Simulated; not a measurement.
# Lu_Zn (+1) in a 54-atom cell of ZnS (F-43m), part 2 of 2

How does the lattice of ZnS (F-43m) respond to Lu_Zn at charge +1, and which states lie at the filling edge? The model is a cell of 54 host atoms with 1 Zn taken out and 1 Lu put in.

Plane-wave PAW DFT, r2SCAN; relaxation and single points of a defect supercell at fixed charge in a uniform background.

So far: Set-up; Geometry, r2SCAN.

**3. Single point on the relaxed structure**

Level of this step: plane-wave PAW DFT, r2SCAN; single point of a charged defect supercell on the structure relaxed with r2SCAN; PAW set soft_1.

Defect states can disperse in a cell of this size, so the energy is taken again at a 2×2×2 shifted mesh, on the relaxed structure. This run also reports how far each state near the gap is spread.

The sampling is now a 2×2×2 shifted mesh.

File qp1.point/input.yaml:

```yaml
crystal:
  checkpoint: "../qp1.relax.run"
  host: checkpoint
total_charge: 1
basis:
  ecutwfc: 500
  xc_grid: 2
hamiltonian:
  xc: r2scan
  pseudopotentials: { kind: paw, paw: { folder: soft_1 } }
kpoints:
  mp_grid: { grid: [2, 2, 2], shift: [0.5, 0.5, 0.5] }
scf:
  occupations: { method: fermi_dirac, width: 0.01 }
  max_iter: 60
output:
  forces: true
  eigenvalues: true
  charged_corrections:
    epsilon: 6.09
    static_epsilon: 9.21
    defect_position: [0.666667, 0.333333, 0.666667]
  eigenstates: { localisation: true }
  populations: true
  band_densities: [{ bands: [v1, v1] }, { bands: [c1, c1] }]
  write_density: true
  write_potential: true
  volumetric_format: npy
checkpoint:
  read: "../qp1.relax.run"
  write: "../qp1.point.run"
  compress: false
  write_wavefunctions: false
  write_every: 100000
```

Command:

```bash
$ dft run input.yaml --threads 4 --pin off --max-ram 15073MiB --backend cpu --events-out ev --progress --plain --runs-dir out
```

Numbers of over 12 decimals in the logs are rounded to 6 here.

Output:

```text
[...]
crystal.checkpoint: the structure is that of <dir>, a `relax` run, at its step 7: its result, under r2scan at a charge of 1 e; 54 atoms read, 0 with a starting moment; crystal.structure_sha256 for this input is
Lu: projections on atomic orbitals take those of the free atom [Kr 4d10] 4f14 5s2 5p6 5d1 6s2, of charge +0.00 (hamiltonian.pseudopotentials.projection_atoms); the dataset's partial waves leave at most 4.6e-5 of an orbital's norm unspanned inside its sphere
[...]
Crystal: 54 atoms, lattice volume = 1057.178 Å³
Basis set: ecut = 500 eV, 26813 PW (Γ), exchange–correlation on 180×180×180 points (8 copies of the dense FFT grid, shifted against one another)
Bands: 303, of which v1, the nominal top of the filled ones, is band 249 counted from 1 (248 counted from 0)
Symmetry: 1 space group operations
[...]
k-points: 4 of 8 (time reversal used)
[...]
Stability of the state it starts from, as read at its close in the unpolarized treatment: not read negative (Ritz values of 1 − χ₀K, real part plus size of imaginary part, from 0.96 to 1.0, by its mixing steps under no symmetry)
[...]
SCF iter   8: F=-125730.942940 eV  HF=-125730.942940 eV  |F-HF|=1.14e-7  |Δ(HF+E_count)|=   3.07e-8  Δρ=3.82e-6  dr2=8.67e-8  dr2_τ=1.44e-9  ethr=2.01e-11  ⟨swp⟩=18.0  Hψ=14314  notcnv=0
SCF 1 converged in 8 iterations: F = -125730.942940 eV  dr2 = 8.67e-8
[...]
SCF converged after 8 iterations
Free energy (F): -125730.942940 eV
[...]
Internal energy: -125730.942940 eV  (E = F + TS)
E sigma→0 (E₀):  -125730.942940 eV
Fermi energy:    7.397964 eV
[...]
--- Forces (eV/Å), atoms counted from 1 ---
  atom   1  Zn     0.03135568     0.02279338     0.03089133
  atom   2  S     -0.03016014     0.01854442    -0.03439754
  [... 6 atoms left out ...]
  atom   9  Zn     0.02436270     0.00852475     0.02966414
  [... 12 atoms left out ...]
  atom  22  S     -0.02593460    -0.01953735    -0.01977698
  [... 1 atom left out ...]
  atom  24  S      0.01972979     0.02327145     0.01270790
  [... 3 atoms left out ...]
  atom  28  S      0.02001070     0.01472911     0.02315795
  atom  29  Zn     0.02923353     0.02725445     0.02651936
  [... 10 atoms left out ...]
  atom  40  S      0.00477152     0.01987438     0.02063837
  atom  41  Zn     0.02330193     0.02850786     0.02590905
  [... 3 atoms left out ...]
  atom  45  Zn     0.02504730     0.02504592     0.02616788
  [... 1 atom left out ...]
  atom  47  Lu    -0.07836848    -0.08090023    -0.08140520
  [... 3 atoms left out ...]
  atom  51  Zn     0.01157155     0.02328981     0.02890117
  [... 3 atoms left out ...]
  max |Σ_I F_I| component: 1.17e-3 eV/Å
--- Charged-cell corrections in eV (Makov–Payne, q = +1.000 e, ε = 6.090 of the electrons, 9.210 with the ions) ---
[...]
E_corr1          = +0.335193  (monopole, q²α_M/2εL)
  F Makov-Payne    = n/a  (the rows are of the electrons' constant alone; dft place-levels tells what screens the charge)
[...]
--- Band table (eV) ---
[...]
[... further k-points left out ...]
--- Löwdin populations: 54 sites ---
  site symbol       q [e]
     0     Zn     10.6705
     1      S      7.1184
  [... 6 atoms left out ...]
     8     Zn     10.6652
  [... 12 atoms left out ...]
    21      S      6.8954
  [... 1 atom left out ...]
    23      S      6.8949
  [... 3 atoms left out ...]
    27      S      6.8949
    28     Zn     10.6654
  [... 10 atoms left out ...]
    39      S      6.8949
    40     Zn     10.6655
  [... 3 atoms left out ...]
    44     Zn     10.6655
  [... 1 atom left out ...]
    46     Lu     24.3398
  [... 3 atoms left out ...]
    50     Zn     10.6651
  [... 3 atoms left out ...]
  spilling = 0.009902 (of n_electrons = 498.000000)
--- Band densities, each state counted as filled ---
  window                                       electrons  max residual (eV)  cut levels
  bands: [v1, v1]                               2.000000             3.0e-9           1
  bands: [c1, c1]                               2.000000             4.9e-4           0
```

Wall time 3.3 min (4 threads of Arm Neoverse V2, shared host); peak memory 7.3 GiB; 12 min of CPU time.

Under r2SCAN at a 2×2×2 shifted mesh the largest force component on this structure is 0.08 eV/Å.

From eigenstates.tsv, first k-point; energies on the run's zero. The participation number counts the atoms that a state is spread over, of 54; bands count from 0.

```csv
spin,band,energy (eV),occupation,participation,largest share on,share
both,243,5.175,2.00,36.2,S10,0.04
both,244,5.291,2.00,40.2,S14,0.05
both,245,5.355,2.00,41.1,S32,0.04
both,246,5.355,2.00,41.1,S16,0.04
both,247,5.763,2.00,37.6,S50,0.04
both,248,5.763,2.00,37.6,S18,0.04
both,249,9.027,0.00,52.8,Zn7,0.02
both,250,9.470,0.00,5.1,Lu47,0.42
both,251,9.471,0.00,5.1,Lu47,0.42
both,252,9.582,0.00,17.1,Lu47,0.20
both,253,9.787,0.00,11.9,Lu47,0.25
```

Under r2SCAN at the first k-point of a 2×2×2 shifted mesh, the highest filled state is spread over 38 of 54 atoms, and the lowest empty one, 3.26 eV above it, is spread over 53 of 54 atoms.

Löwdin populations of the atoms near the centre, and their excess over far atoms of the same element, which can also hold differences between inequivalent host sites (the log counts sites from 0):

```csv
atom,distance from the centre (Å),electrons,excess
Lu47,0.07,24.340,-
S22,2.45,6.895,-0.226
S28,2.52,6.895,-0.226
S40,2.53,6.895,-0.226
S24,2.54,6.895,-0.226
Zn45,3.86,10.665,-0.005
Zn29,3.87,10.665,-0.005
Zn41,3.87,10.666,-0.005
```

Smooth density of the highest filled band in the ac plane at fractional y = 0.333, through the centre, with atoms of Zn and Lu within 0.45 Å of it.

Ten steps, logarithmic in the rise over the least value, from '0' (0.00 × 1e-2 Å⁻³) to '9' (3.66 × 1e-2 Å⁻³), each cell a mean:
```
87324543116741344310067424553105
34225676411321245531002224676420
00024677642000135543100024678752
20002467764200013443210002467764
31000245654210001233210000135554
11000012232210000112221000012232
40000000255200001123221000000135
96012210169720111123332221100037
77323432017730123211123222221002
24224565311331234421123222343210
00113567642000124443222112345542
20002467764200012444321101235554
21000135654210000233221000013444
10000012332210000011100000001121
20001001356300110013330001000134
85123211369941332114786223321148
87334543127862455421477424553115
23235676411432467652002225676520
10124677642012357765200024678753
20002467764100134665420002467764
31000235554210012344421000134554
10000012222100000122210000001222
30000001356200000014551001000246
95112210269720222113797312220159
```
Columns run along a (11.4 Å), rows up along c (11.4 Å). Atoms in or near the plane, at fractional coordinates: Zn at (0.00, 0.00), Zn at (0.00, 0.33), Zn at (0.01, 0.67), Zn at (0.32, 0.01), Zn at (0.33, 0.33), Zn at (0.33, 0.67), Zn at (0.67, 0.01), Zn at (0.67, 0.33), Lu at (0.67, 0.67).

Smooth density of the lowest empty band in the ac plane at fractional y = 0.333, through the centre, with atoms of Zn and Lu within 0.45 Å of it.

Ten steps, logarithmic in the rise over the least value, from '0' (0.03 × 1e-2 Å⁻³) to '9' (4.04 × 1e-2 Å⁻³), each cell a mean:
```
53210121015644445433255321221013
22210233102344333332333331033201
12210233213445444333445543113420
11111123113455665554566665421222
22221111003456667766677776542002
33222221113456677889988877654322
33322122134345667889998887765434
75431111147644456678998887665436
66431111135533334568999997654323
33330133212333323345788997543223
44432134311334444434567887653344
54432222211233445433456777654345
54433221001233344432345677654345
55443322112333333433345566655444
44443322223333333333334555555434
75443222125533222232575344444336
76431110013432111112466322222114
12320132101122102331121210012100
22321244311222212343101221133321
22322233211223222222111221123322
22232221012333332210012221111001
23333322233444433333333322111112
33332222245444444443553332112223
63322222158645554443586332211225
```
Columns run along a (11.4 Å), rows up along c (11.4 Å). Atoms in or near the plane, at fractional coordinates: Zn at (0.00, 0.00), Zn at (0.00, 0.33), Zn at (0.01, 0.67), Zn at (0.32, 0.01), Zn at (0.33, 0.33), Zn at (0.33, 0.67), Zn at (0.67, 0.01), Zn at (0.67, 0.33), Lu at (0.67, 0.67).

Valence density in the ac plane at fractional y = 0.333, through the centre, with atoms of Zn and Lu within 0.45 Å of it. It is the smooth field of the valence electrons, not physical close to the nuclei.

Values in e/Å³, 13 rows by 16 columns, each cell a mean:
```
 7  1  0  0  1  6  1  0  1  0  3  4  0  0  0  2
 0  0  0  1  1  0  0  0  0  1  0  0  0  0  1  0
 0  0  0  0  0  0  0  0  0  0  0  0  0  0  0  0
 4  0  0  0  3  5  0  0  0  2 11  3  0  0  0  4
14  1  0  0  2 15  2  0  0  1 16 14  1  0  0  4
 0  0  0  1  1  0  0  0  1  1  0  1  0  0  1  0
 0  0  0  0  0  0  0  0  0  0  0  0  0  0  0  0
 0  0  0  0  1  1  0  0  0  0  1  0  0  0  0  1
15  1  0  0  3 18  2  0  0  1 15  7  0  0  0  7
 3  1  0  1  0  2  1  0  1  1  1  2  0  1  1  1
 0  0  0  1  1  0  0  0  0  1  0  0  0  0  1  0
 0  0  0  0  1  0  0  0  0  0  1  0  0  0  0  0
 9  0  0  0  4 14  1  0  0  1 14  5  0  0  0  8
```
Columns run along a (11.4 Å), rows up along c (11.4 Å). Atoms in or near the plane, at fractional coordinates: Zn at (0.00, 0.00), Zn at (0.00, 0.33), Zn at (0.01, 0.67), Zn at (0.32, 0.01), Zn at (0.33, 0.33), Zn at (0.33, 0.67), Zn at (0.67, 0.01), Zn at (0.67, 0.33), Lu at (0.67, 0.67).

From the caveats of place-levels on the r2SCAN run of this state at a 2×2×2 shifted mesh, each cut to its opening words:

- charge +1: it parts from the run at its places by a charge that spreads by about 2.3 Å along one vector (1.6 Å or more is wide), by its potential at epsilon 6.09, taken [...]

**4. Results**

| Quantity | Value |
| --- | --- |
| charge | +1 |
| total moment | none, the run has no spin polarisation |
| energy gained in the first finished relaxation of this state as set up | 1.55 eV, from the randomly displaced start |
| largest displacement from the ideal sites | 0.20 Å |
| neighbours of Lu47 | S 2.51, S 2.51, S 2.51, S 2.52, Zn 3.83, Zn 3.83, Zn 3.83, Zn 3.89, Zn 3.89, Zn 3.89, Zn 3.89, Zn 3.89, Zn 3.89 Å |
| move of Lu47 off its site | 0.07 Å |
| highest filled state at the first k-point | spread over 38 of 54 atoms |
| lowest empty state at the first k-point | 3.26 eV above it, spread over 53 of 54 atoms |

What this shows: At charge +1 the cell relaxes by 1.55 eV from its start (a figure that depends in part on that start) in its first finished relaxation; after the last one (r2SCAN) atoms stand up to 0.20 Å from the ideal sites; at the first k-point the highest filled state is spread over 38 of 54 atoms and the lowest empty one lies 3.26 eV above it. place-levels (r2SCAN) holds charge +1 at 0 μB, and puts (+1/0) at 2.70 eV (with band filling) above the valence top, with a gap of 2.70 eV. The energy fell by 1.546 eV from the randomly displaced start; against the sites as typed, S28 ends farthest off, by 0.20 Å, once the mean shift is taken out. Against a neutral run at the same places, place-levels reads the difference in charge as wide (2.33 Å where it is widest against the cell, wide from 1.62 Å); the carrier so read can be that of either run. Keep in mind: r2SCAN makes the gap too small and tends to spread out bound carriers; spin–orbit coupling, which can matter with heavy atoms, is left out.

[Logs are printed without paths, hosts, clocks, repeated set-up lines and the standing remarks that a program may print on its own settings, such as how far it seeks lower states.]

[Hosts, paths, dates, database ids (printed as entryN), source tags and the programs' standing remarks are cut or masked in the printed files.]

[A defect's name tells the site on which it was built; relaxed atoms can leave that site.]

[For some hosts the program warned that the k-mesh of the response run may be too coarse for force constants and the static dielectric constant; such warnings are not shown here.]
